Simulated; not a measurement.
## Bi2Te2Se (R-3m): the dielectric response by several routes

Wanted: ε∞ of Bi2Te2Se (R-3m) from perturbation theory and the RPA step of G0W0, with cost.

Method: linear response on r2SCAN, plane waves, PAW.

## Step 1: The starting structure

Symmetry: R-3m, No. 166, trigonal system. Conventional cell: a = 4.307 Å, b = 4.307 Å, c = 29.995 Å, α = 90.00°, β = 90.00°, γ = 120.00°. Nearest to Bi lie 3 Te at 3.04 Å and 3 Se at 3.08 Å. Nearest to Te lie 3 Bi at 3.04 Å. Nearest to Se lie 6 Bi at 3.08 Å. Farther neighbours and most contacts between anions are not listed.

Geometry: measured lattice cell, ions relaxed with r2SCAN; the structure entry is the Materials Project's. The runs that relaxed it are not among those shown. Spin-orbit coupling is left out unless a step names it. The default PAW set here is soft_2. Its files were made with PBE.

## Step 2: Response to a homogeneous field

ε∞ sets how strongly the crystal screens. Perturbation theory gives it with local fields and without a sum over empty bands.

This step: dielectric response by perturbation theory, r2SCAN, plane waves, PAW.

Contents of input.yaml:

```yaml
crystal:
  lattice:
    - [2.15335, 1.243237, 9.998467]
    - [-2.15335, 1.243237, 9.998467]
    - [0.0, -2.486474, 9.998467]
  atoms:
    - { symbol: Bi, position: [0.6058320132, 0.6058320132, 0.6058320132] }
    - { symbol: Bi, position: [0.3941679868, 0.3941679868, 0.3941679868] }
    - { symbol: Te, position: [0.2144078156, 0.2144078156, 0.2144078156] }
    - { symbol: Te, position: [0.7855921844, 0.7855921844, 0.7855921844] }
    - { symbol: Se, position: [0.0, 0.0, 0.0] }
kpoints:
  mp_grid: { grid: [6, 6, 6] }
hamiltonian:
  xc: r2scan
scf:
  occupations: { method: fixed }
dielectric: {}
```

On the command line:

```console
$ dft run input.yaml --threads 3 --pin off --max-ram 92160MiB --backend cuda --events-out ev --progress --plain --runs-dir out --devices 1 --max-vram 13GiB  # rebuilt from the run's record
```

Numbers of over 12 decimals in the logs are rounded to 6 here.

The program printed:

```text
GPUs: using 1 of 1 available (devices: 1).
Engine: dft, x86_64-unknown-linux-gnu
Pseudopotentials: kind: paw
Pseudopotential: Bi, paw, valence charge 15, recommended cutoff 500 eV (meta_gga), Bi.paw
Pseudopotential: Te, paw, valence charge 16, recommended cutoff 500 eV (meta_gga), Te.paw
Pseudopotential: Se, paw, valence charge 16, recommended cutoff 500 eV (meta_gga), Se.paw
Functional definition: r2SCAN
  parameter k0 = 0.174
  parameter k1 = 0.065
  parameter a1 = 4.9479
  exchange = r2scan_x(k0 = k0, k1 = k1, a1 = a1)
  correlation = r2scan_c
device memory: the entry about to start is reckoned to put 5.0 GiB on a device that reports 44.8 GiB free (of which the cap on the GPU budget leaves the run 13.0 GiB)
GPU FFT provider: cuFFT
GPU libraries: cuBLAS 13.8.2, cuFFT 12.4.0, cuSOLVER 12.3.4
Crystal: 5 atoms, lattice volume = 160.603 Å³
Basis set: ecut = 500 eV, 4087 PW (Γ), exchange–correlation on 320×320×320 points (64 copies of the dense FFT grid, shifted against one another)
Bands: 47, of which v1, the nominal top of the filled ones, is band 39 counted from 1 (38 counted from 0)
Symmetry: 12 space group operations
k-points: 68 of 216 (irreducible under 2 space group operations, time reversal used)
Non-local potential: Bi, projectors of the file, l = 0: 2, l = 1: 2, l = 2: 2, l = 3: 2
Non-local potential: Te, projectors of the file, l = 0: 2, l = 1: 2, l = 2: 2, l = 3: 2
Non-local potential: Se, projectors of the file, l = 0: 2, l = 1: 2, l = 2: 3, l = 3: 1
PAW form: soft (Blöchl's): semilocal exchange-correlation on the pseudo side does not see the compensation charge
PAW frozen core: Bi, regenerated for the run's functional (the file was generated under x = pbe(κ = 0.804, μ = 0.219515), c = pbe(β = 0.066725))
PAW frozen core: Te, regenerated for the run's functional (the file was generated under x = pbe(κ = 0.804, μ = 0.219515), c = pbe(β = 0.066725))
PAW frozen core: Se, regenerated for the run's functional (the file was generated under x = pbe(κ = 0.804, μ = 0.219515), c = pbe(β = 0.066725))
PAW one-centre angular grid: Bi, 590 points (default); XC on 160 Gauss nodes
PAW one-centre angular grid: Te, 590 points (default); XC on 160 Gauss nodes
PAW one-centre angular grid: Se, 590 points (default); XC on 160 Gauss nodes
Initial density: superposition of atomic densities (neutral atoms: chi_scale 0, normalization atom), corrected by the library's trained network
Initial wavefunctions: pseudopotential atomic-orbital guess
GPU buffer pool allocated for 512000 grid points (all kernels)
GPU transforms: local potential: pruned to the plane-wave sphere, on 75×75×75; band sums: pruned to the plane-wave sphere, on 80×80×80
Functional: x = r2scan, c = r2scan; τ floored in thin density (d = 2e-4 eV/Å³)
SCF iter   1: F=—  HF=-44291.529089 eV  |F-HF|=—  |Δ(HF+E_count)|=         —  Δρ=3.89e-3  dr2=3.82e-2  dr2_τ=8.20e-3  ethr=1.77e-3  ⟨swp⟩=5.0  Hψ=11077  notcnv=0  defer=371
preconditioner: auto → Resta (q_TF=auto, 2.419 Å⁻¹)  ε∞=3.8  [insulator: Δε(μ)=0.327 eV  Ē_g=9.259 eV  n_scr=42 (ndim 8)  ℏωp=15.5 eV  f_vac=0.020  ε∞_Penn≈3.8]
SCF iter   2: F=—  HF=-44291.542539 eV  |F-HF|=—  |Δ(HF+E_count)|=   1.34e-2  Δρ=2.05e-3  dr2=9.45e-3  dr2_τ=2.75e-4  ethr=4.89e-5  ⟨swp⟩=2.9  Hψ=6624  notcnv=0  defer=402
SCF iter   3: F=—  HF=-44291.542988 eV  |F-HF|=—  |Δ(HF+E_count)|=   4.49e-4  Δρ=9.12e-4  dr2=2.31e-3  dr2_τ=5.85e-5  ethr=1.21e-5  ⟨swp⟩=3.0  Hψ=3795  notcnv=0  defer=402
SCF iter   4: F=—  HF=-44291.543301 eV  |F-HF|=—  |Δ(HF+E_count)|=   3.14e-4  Δρ=3.19e-4  dr2=2.15e-4  dr2_τ=4.26e-6  ethr=2.97e-6  ⟨swp⟩=2.6  Hψ=4293  notcnv=0  defer=404
SCF iter   5: F=—  HF=-44291.543225 eV  |F-HF|=—  |Δ(HF+E_count)|=   7.67e-5  Δρ=1.05e-4  dr2=2.02e-5  dr2_τ=3.48e-7  ethr=2.76e-7  ⟨swp⟩=2.0  Hψ=5734  notcnv=0  defer=371
SCF iter   6: F=—  HF=-44291.543228 eV  |F-HF|=—  |Δ(HF+E_count)|=   3.60e-6  Δρ=2.35e-5  dr2=1.01e-6  dr2_τ=3.55e-8  ethr=2.60e-8  ⟨swp⟩=2.0  Hψ=5734  notcnv=0  defer=189
SCF iter   7: F=—  HF=-44291.543470 eV  |F-HF|=—  |Δ(HF+E_count)|=   2.42e-4  Δρ=6.48e-6  dr2=9.21e-8  dr2_τ=4.21e-9  ethr=1.29e-9  ⟨swp⟩=2.0  Hψ=4034  notcnv=0  defer=174
SCF iter   8: F=—  HF=-44291.543470 eV  |F-HF|=—  |Δ(HF+E_count)|=   9.59e-9  Δρ=1.53e-6  dr2=3.05e-9  dr2_τ=4.09e-11  ethr=1.18e-10  ⟨swp⟩=2.0  Hψ=5734  notcnv=0  defer=174
SCF iter   9: F=—  HF=-44291.543470 eV  |F-HF|=—  |Δ(HF+E_count)|=  6.84e-10  Δρ=3.14e-7  dr2=1.59e-10  dr2_τ=5.19e-12  ethr=3.91e-12  ⟨swp⟩=2.4  Hψ=4761  notcnv=0  defer=174
SCF iter  10: F=-44291.543470 eV  HF=-44291.543470 eV  |F-HF|=7.28e-12  |Δ(HF+E_count)|=  5.82e-11  Δρ=5.46e-8  dr2=5.04e-12  dr2_τ=1.14e-13  ethr=1.00e-12  ⟨swp⟩=11.2  Hψ=13791  notcnv=0
SCF 1 converged in 10 iterations: F = -44291.543470 eV  dr2 = 5.04e-12
  greatest PAW one-centre occupation: 1.000 electrons in one spin orbital (limit 2), on the Se atom at site 4 (counted from 0), in its partial waves of l = 2
the response reads at least the filled bands of the reference SCF and the lowest empty band at each k-point, and that SCF's band table does not vouch for those bands. The notice of the band table in this run's record says why
device memory: the entry about to start is reckoned to put 0.9 GiB on a device that reports 40.9 GiB free (of which the cap on the GPU budget leaves the run 12.8 GiB)
NSCF: frozen V_eff on 1 k-points
device memory: the entry about to start is reckoned to put 0.9 GiB on a device that reports 40.6 GiB free (of which the cap on the GPU budget leaves the run 12.8 GiB)
NSCF: frozen V_eff on 1 k-points
device memory: the entry about to start is reckoned to put 0.9 GiB on a device that reports 40.5 GiB free (of which the cap on the GPU budget leaves the run 12.8 GiB)
NSCF: frozen V_eff on 1 k-points
device memory: the entry about to start is reckoned to put 0.9 GiB on a device that reports 40.4 GiB free (of which the cap on the GPU budget leaves the run 12.8 GiB)
NSCF: frozen V_eff on 1 k-points
device memory: the entry about to start is reckoned to put 0.9 GiB on a device that reports 40.3 GiB free (of which the cap on the GPU budget leaves the run 12.8 GiB)
NSCF: frozen V_eff on 1 k-points
device memory: the entry about to start is reckoned to put 0.2 GiB (of the 0.4 GiB reckoned in all, the device holds 0.3 GiB already) on a device that reports 40.3 GiB free (of which the cap on the GPU budget leaves the run 12.8 GiB)
device memory: the entry about to start is reckoned to put 6.5 GiB (of the 6.8 GiB reckoned in all, the device holds 0.3 GiB already) on a device that reports 40.1 GiB free (of which the cap on the GPU budget leaves the run 12.7 GiB)
DFPT response loops at Γ: preconditioner auto → Resta (q_TF=auto, 2.419 Å⁻¹)  ε∞=13.1 (no band partly filled); β = 1.00, the filter's whole step (`scf.mixing.beta` (0.50) is not read by the response loops at its default; to damp them type it under 1.00, their step now; it binds the ground state too); Broyden in place of MSR1
── the response to a field inside a basis, on 10×10×10 k-points: an SCF that follows is theirs, and a resumed run solves both again ──
device memory: the entry about to start is reckoned to put 2.7 GiB on a device that reports 38.6 GiB free (of which the cap on the GPU budget leaves the run 12.8 GiB)
GPU FFT provider: cuFFT
GPU libraries: cuBLAS 13.8.2, cuFFT 12.4.0, cuSOLVER 12.3.4
Bands: 40, of which v1, the nominal top of the filled ones, is band 39 counted from 1 (38 counted from 0)
k-points: 110
Initial density: handed on by an earlier stage of this run
Initial wavefunctions: pseudopotential atomic-orbital guess (no wavefunctions were taken with the density)
GPU buffer pool allocated for 512000 grid points (all kernels)
GPU transforms: band sums: pruned to the plane-wave sphere, on 80×80×80
Eigensolver: Dense (110 Hₖ)
SCF iter   1: F=—  HF=-44291.238913 eV  |F-HF|=—  |Δ(HF+E_count)|=         —  Δρ=3.11e-4  dr2=1.13e-4  dr2_τ=1.43e-5  ethr=1.00e-1
preconditioner: auto → Resta (q_TF=auto, 2.419 Å⁻¹)  ε∞=5.5  [insulator: Δε(μ)=0.354 eV  Ē_g=7.293 eV  n_scr=42 (ndim 8)  ℏωp=15.5 eV  f_vac=0.024  ε∞_Penn≈5.5]
SCF iter   2: F=—  HF=-44291.238982 eV  |F-HF|=—  |Δ(HF+E_count)|=   6.85e-5  Δρ=1.72e-4  dr2=3.03e-5  dr2_τ=1.60e-6  ethr=1.45e-7
SCF iter   3: F=—  HF=-44291.239004 eV  |F-HF|=—  |Δ(HF+E_count)|=   2.21e-5  Δρ=4.88e-5  dr2=6.97e-6  dr2_τ=1.28e-7  ethr=3.89e-8
SCF iter   4: F=—  HF=-44291.239005 eV  |F-HF|=—  |Δ(HF+E_count)|=   8.77e-7  Δρ=1.54e-5  dr2=6.93e-7  dr2_τ=9.27e-9  ethr=8.93e-9
SCF iter   5: F=-44291.239005 eV  HF=-44291.239005 eV  |F-HF|=6.06e-9  |Δ(HF+E_count)|=   4.74e-8  Δρ=4.85e-6  dr2=4.73e-8  dr2_τ=1.12e-9  ethr=8.88e-10
SCF 1 converged in 5 iterations: F = -44291.239005 eV  dr2 = 4.73e-8
device memory: the entry about to start is reckoned to put 0.2 GiB (of the 0.6 GiB reckoned in all, the device holds 0.4 GiB already) on a device that reports 38.3 GiB free (of which the cap on the GPU budget leaves the run 12.5 GiB)
device memory: the entry about to start is reckoned to put 5.1 GiB on a device that reports 38.9 GiB free (of which the cap on the GPU budget leaves the run 12.7 GiB)
DFPT response loops at Γ: mixed as the last ones told, above
SCF converged after 10 iterations
Free energy (F): -44291.543470 eV
Harris-Foulkes:  -44291.543470 eV  (|F-HF|=7.28e-12)
Internal energy: -44291.543470 eV  (E = F + TS)
E sigma→0 (E₀):  -44291.543470 eV
Fermi energy:    9.055073 eV
--- Per-component energies (eV) ---
  E_band       = -1168.768058
  E_kinetic    = 1080.165668
  E_local      = -8332.318772  (includes V_loc(G=0)·N_el)
  E_nonlocal   = -90.342250
  E_hartree    = 3971.703443
  E_xc         = -611.825058
  E_vxc        = -643.470548  (∫ρ·V_xc dr)
  E_paw        = -32674.162831  (= ΣΔE_a)
  E_vpaw       = -1166.451154  (= ΣTr[D̂ρ^β])
  E_aug_tail   = -0.000834  (compensation charges beyond the density's cutoff)
  E_vtau       = 40.242811  (kinetic-family band-sum trace: ∫τ·v_τ [+ j·A + Jᵃ·Aᵃ] dr)
  E_ewald      = -7635.318872
  E_core_change = 0.556035  (= ΣΔE_core)
  E_smearing   = -0.000000  (= −TS)
  E_closure    = 0.000000  (closes the sum)
  Σ components = -44291.543470   (vs F -44291.543470, Δ=0.00e0)
--- Band table (eV; the first three rows and the last of 68) ---
  k-point 0: bands = [... 35 lower, 7.4533, 7.9935, 7.9935, 9.0551, 9.4052, 10.0915, 10.0915, 11.2276, ... 4 higher]
  k-point 1: bands = [... 35 lower, 7.6809, 7.7440, 7.9785, 8.2653, 10.3911, 10.8683, 10.9481, 11.3954, ... 4 higher]
  k-point 2: bands = [... 35 lower, 6.5019, 7.5992, 7.8448, 8.3698, 10.1739, 10.8601, 11.4034, 12.0781, ... 4 higher]
  k-point 67: bands = [... 35 lower, 7.6543, 7.7311, 7.7311, 8.4634, 9.9458, 10.4376, 10.4376, 11.0931, ... 4 higher]
--- Dielectric response (ions clamped): 3 representative field directions + reference, inside a basis on a mesh of 1000 k-points (Σ response iterations 18) ---
  ε∞ (high-frequency dielectric tensor):
       25.601430     0.000000    -0.000000
        0.000000    25.601430     0.000000
       -0.000000     0.000000    18.113684
  Born effective charges Z* (e; rows j = field, columns β = displacement):
    site 0:
         6.84364    0.00000   -0.00000
         0.00000    6.84364    0.00000
        -0.00000    0.00000    3.17262
    site 1:
         6.84364    0.00000   -0.00000
         0.00000    6.84364    0.00000
        -0.00000    0.00000    3.17262
    site 2:
        -3.67903   -0.00000    0.00000
        -0.00000   -3.67903   -0.00000
         0.00000   -0.00000   -0.95203
    site 3:
        -3.67903   -0.00000    0.00000
        -0.00000   -3.67903   -0.00000
         0.00000   -0.00000   -0.95203
    site 4:
        -6.32923   -0.00000    0.00000
        -0.00000   -6.32923   -0.00000
         0.00000   -0.00000   -4.44118
  Z* charge neutrality: 2.080e-2 e pre-enforcement
  solved inside a basis spanned on kpoints, on 10×10×10 k-points transformed towards the longest dipole: ε∞ is read to err by 2.1e-1, Z* by 6.6e-2 e (field_mesh: kpoints solves on kpoints); Z* is corrected for what the basis lacks
```

Run time: 4.9 min. Hardware: 1 × NVIDIA H100 80GB HBM3 (shared by 6 runs) with 3 threads of AMD EPYC 7R13 (Zen 3), shared host; peak memory 9.8 GiB.

This step gave:

```yaml
stated_error_of_eps_infinity: 0.21
```

One over ε∞ averages 0.04, well under the quarter of exact exchange in PBE0, which by this rule of thumb may open the gap too far.

High-frequency dielectric tensor:

```
25.60  0.00  0.00
 0.00 25.60  0.00
 0.00  0.00 18.11
```

Born effective charge (e), principal values of the symmetric part by kind of site:

| atom | atoms with these values | low | middle | high | mean |
| --- | --- | --- | --- | --- | --- |
| Bi1 | 2 | 3.17 | 6.84 | 6.84 | 5.62 |
| Te3 | 2 | -3.68 | -3.68 | -0.95 | -2.77 |
| Se5 | 1 | -6.33 | -6.33 | -4.44 | -5.70 |

In full for Se5:

```
-6.33  0.00  0.00
 0.00 -6.33  0.00
 0.00  0.00 -4.44
```

## Step 3: RPA screening from the G0W0 run

Now the one-shot GW correction: screening in the RPA, then the self-energy of the levels asked for.

This step: G0W0 on r2SCAN, plane waves, PAW.

Edit input.yaml of step 2 so:

```diff
@@ -12,3 +12,3 @@
 kpoints:
-  mp_grid: { grid: [6, 6, 6] }
+  mp_grid: { grid: [4, 4, 4] }
 hamiltonian:
@@ -17,2 +17,7 @@
   occupations: { method: fixed }
-dielectric: {}
+gw:
+  n_empty_bands: 955
+  ecut_chi: 190.0
+  qp_bands: [v2, c2]
+  qp_kpoints: band_edges
+  screening: { model: contour_deformation }
```

The program printed:

```text
GPUs: using 1 of 1 available (devices: 1).
[...]
GPU FFT provider: cuFFT
GPU libraries: cuBLAS 13.8.2, cuFFT 12.4.0, cuSOLVER 12.3.4
Crystal: 5 atoms, lattice volume = 160.603 Å³
Basis set: ecut = 500 eV, 4087 PW (Γ), exchange–correlation on 320×320×320 points (64 copies of the dense FFT grid, shifted against one another)
Bands: 47, of which v1, the nominal top of the filled ones, is band 39 counted from 1 (38 counted from 0)
[...]
2    41     10.6982    -9.8222    -3.3556   -13.0706  0.7726    10.5911    10.5910  root
[...]
8    38      7.9807   -16.0960     1.1593   -14.6114  0.7506     7.6496     7.6554  root
     8    39      8.7176   -15.6849     0.3849   -14.9031  0.7645     8.3431     8.3207  root
     8    40      9.9646    -9.8113    -3.2616   -12.8793  0.7824     9.7711     9.7710  root
     8    41     10.6731   -10.0594    -3.3897   -13.3516  0.7700    10.5756    10.5755  root
[key lines of the parts left out:]
SCF converged after 7 iterations
Free energy (F): -44291.542996 eV
Fermi energy:    9.056196 eV
```

It took 2.5 min on 1 × NVIDIA H100 80GB HBM3 (shared by 6 runs) with 3 threads; peak memory 5.4 GiB.

Numbers from this step:

| Property | Result |
| --- | --- |
| bands summed | 994 |
| RPA ε∞ on this mesh (eigenvalues) | 24.42, 24.42, 32.23 |
| plane waves in the screening matrix | 971 |
| G0W0 gap on the mesh | 0.5104 eV |
| k of the valence top | 0, 0, 0 |
| k of the conduction bottom | 0, 0, 0 |
| starting gap on the mesh | 0.3518 eV |
| least direct G0W0 gap on the computed points | 0.5104 eV |

The gap on the mesh goes from 0.35 eV to 0.51 eV, a correction of +0.16 eV. Between the two edge states, bare exchange in place of the xc potential would open the gap by 3.14 eV, and correlation takes back 2.98 eV.

Mean over the mesh in bins of 0.25 1/Å. The static inverse dielectric function, diagonal by length of q+G:

| length of q+G (Å⁻¹) | static inverse dielectric function, diagonal |
| --- | --- |
| 0.24 | 0.0780 |
| 0.49 | 0.148 |
| 0.79 | 0.240 |
| 1.03 | 0.328 |
| 1.25 | 0.401 |
| 1.52 | 0.495 |
| 1.76 | 0.568 |
| 1.99 | 0.629 |
| 2.25 | 0.689 |
| 2.50 | 0.736 |
| 2.74 | 0.774 |
| 3.00 | 0.810 |
| 3.26 | 0.842 |
| 3.50 | 0.870 |
| 3.75 | 0.895 |
| 4.01 | 0.915 |
| 4.25 | 0.930 |
| 4.50 | 0.942 |
| 4.76 | 0.952 |
| 5.00 | 0.959 |
| 5.25 | 0.966 |
| 5.50 | 0.971 |
| 5.75 | 0.976 |
| 6.00 | 0.980 |
| 6.26 | 0.983 |
| 6.50 | 0.986 |
| 6.75 | 0.989 |
| 6.97 | 0.990 |

## Step 4: The values together

Times are wall times on 1 × NVIDIA H100 80GB HBM3 (shared by 6 runs) with 3 threads of AMD EPYC 7R13 (Zen 3), shared host, good to a factor of about two.

| method | mesh | ε∞, low | middle | high | mean | time |
| --- | --- | --- | --- | --- | --- | --- |
| perturbation theory (local fields and xc kernel) | 6×6×6 (response on 1000 points) | 18.11 | 25.60 | 25.60 | 23.11 | 4.9 min |
| RPA with local fields, on the GW mesh | 4×4×4 | 24.42 | 24.42 | 32.23 | 27.02 | 2.5 min |

## Step 5: What came out

- perturbation theory (local fields and xc kernel): 18.11, 25.60, 25.60
- RPA with local fields, on the GW mesh: 24.42, 24.42, 32.23

**Reading.** Mean Born effective charge: Bi1 5.62, Te3 -2.77, Se5 -5.70 e. The RPA values on the 4×4×4 mesh average 1.17 times those of perturbation theory (means 27.02 and 23.11, which can hide unlike anisotropies). Without the xc kernel RPA should lie a little lower; it lies higher here. Perturbation theory sums its response on a denser mesh of its own, so the coarser sum of the GW run is the likely cause. Ions are clamped, so the lattice part of the static constant is not in these numbers.

[Paths, hosts, dates, memory and timing lines, banners, echoed tables and standing remarks are left out of the program output.]

[Logs are printed without paths, hosts, clocks, repeated set-up lines and the standing remarks that a program may print on its own settings, such as how far it seeks lower states.]

[Runs of the session that timed out or met a known fault of the program may be left out.]

[Cells called generated may have been cut or substituted from an entry of the Crystallography Open Database or the Materials Project.]

[Hosts, paths, dates, database ids (printed as entryN), source tags and the programs' standing remarks are cut or masked in the printed files.]
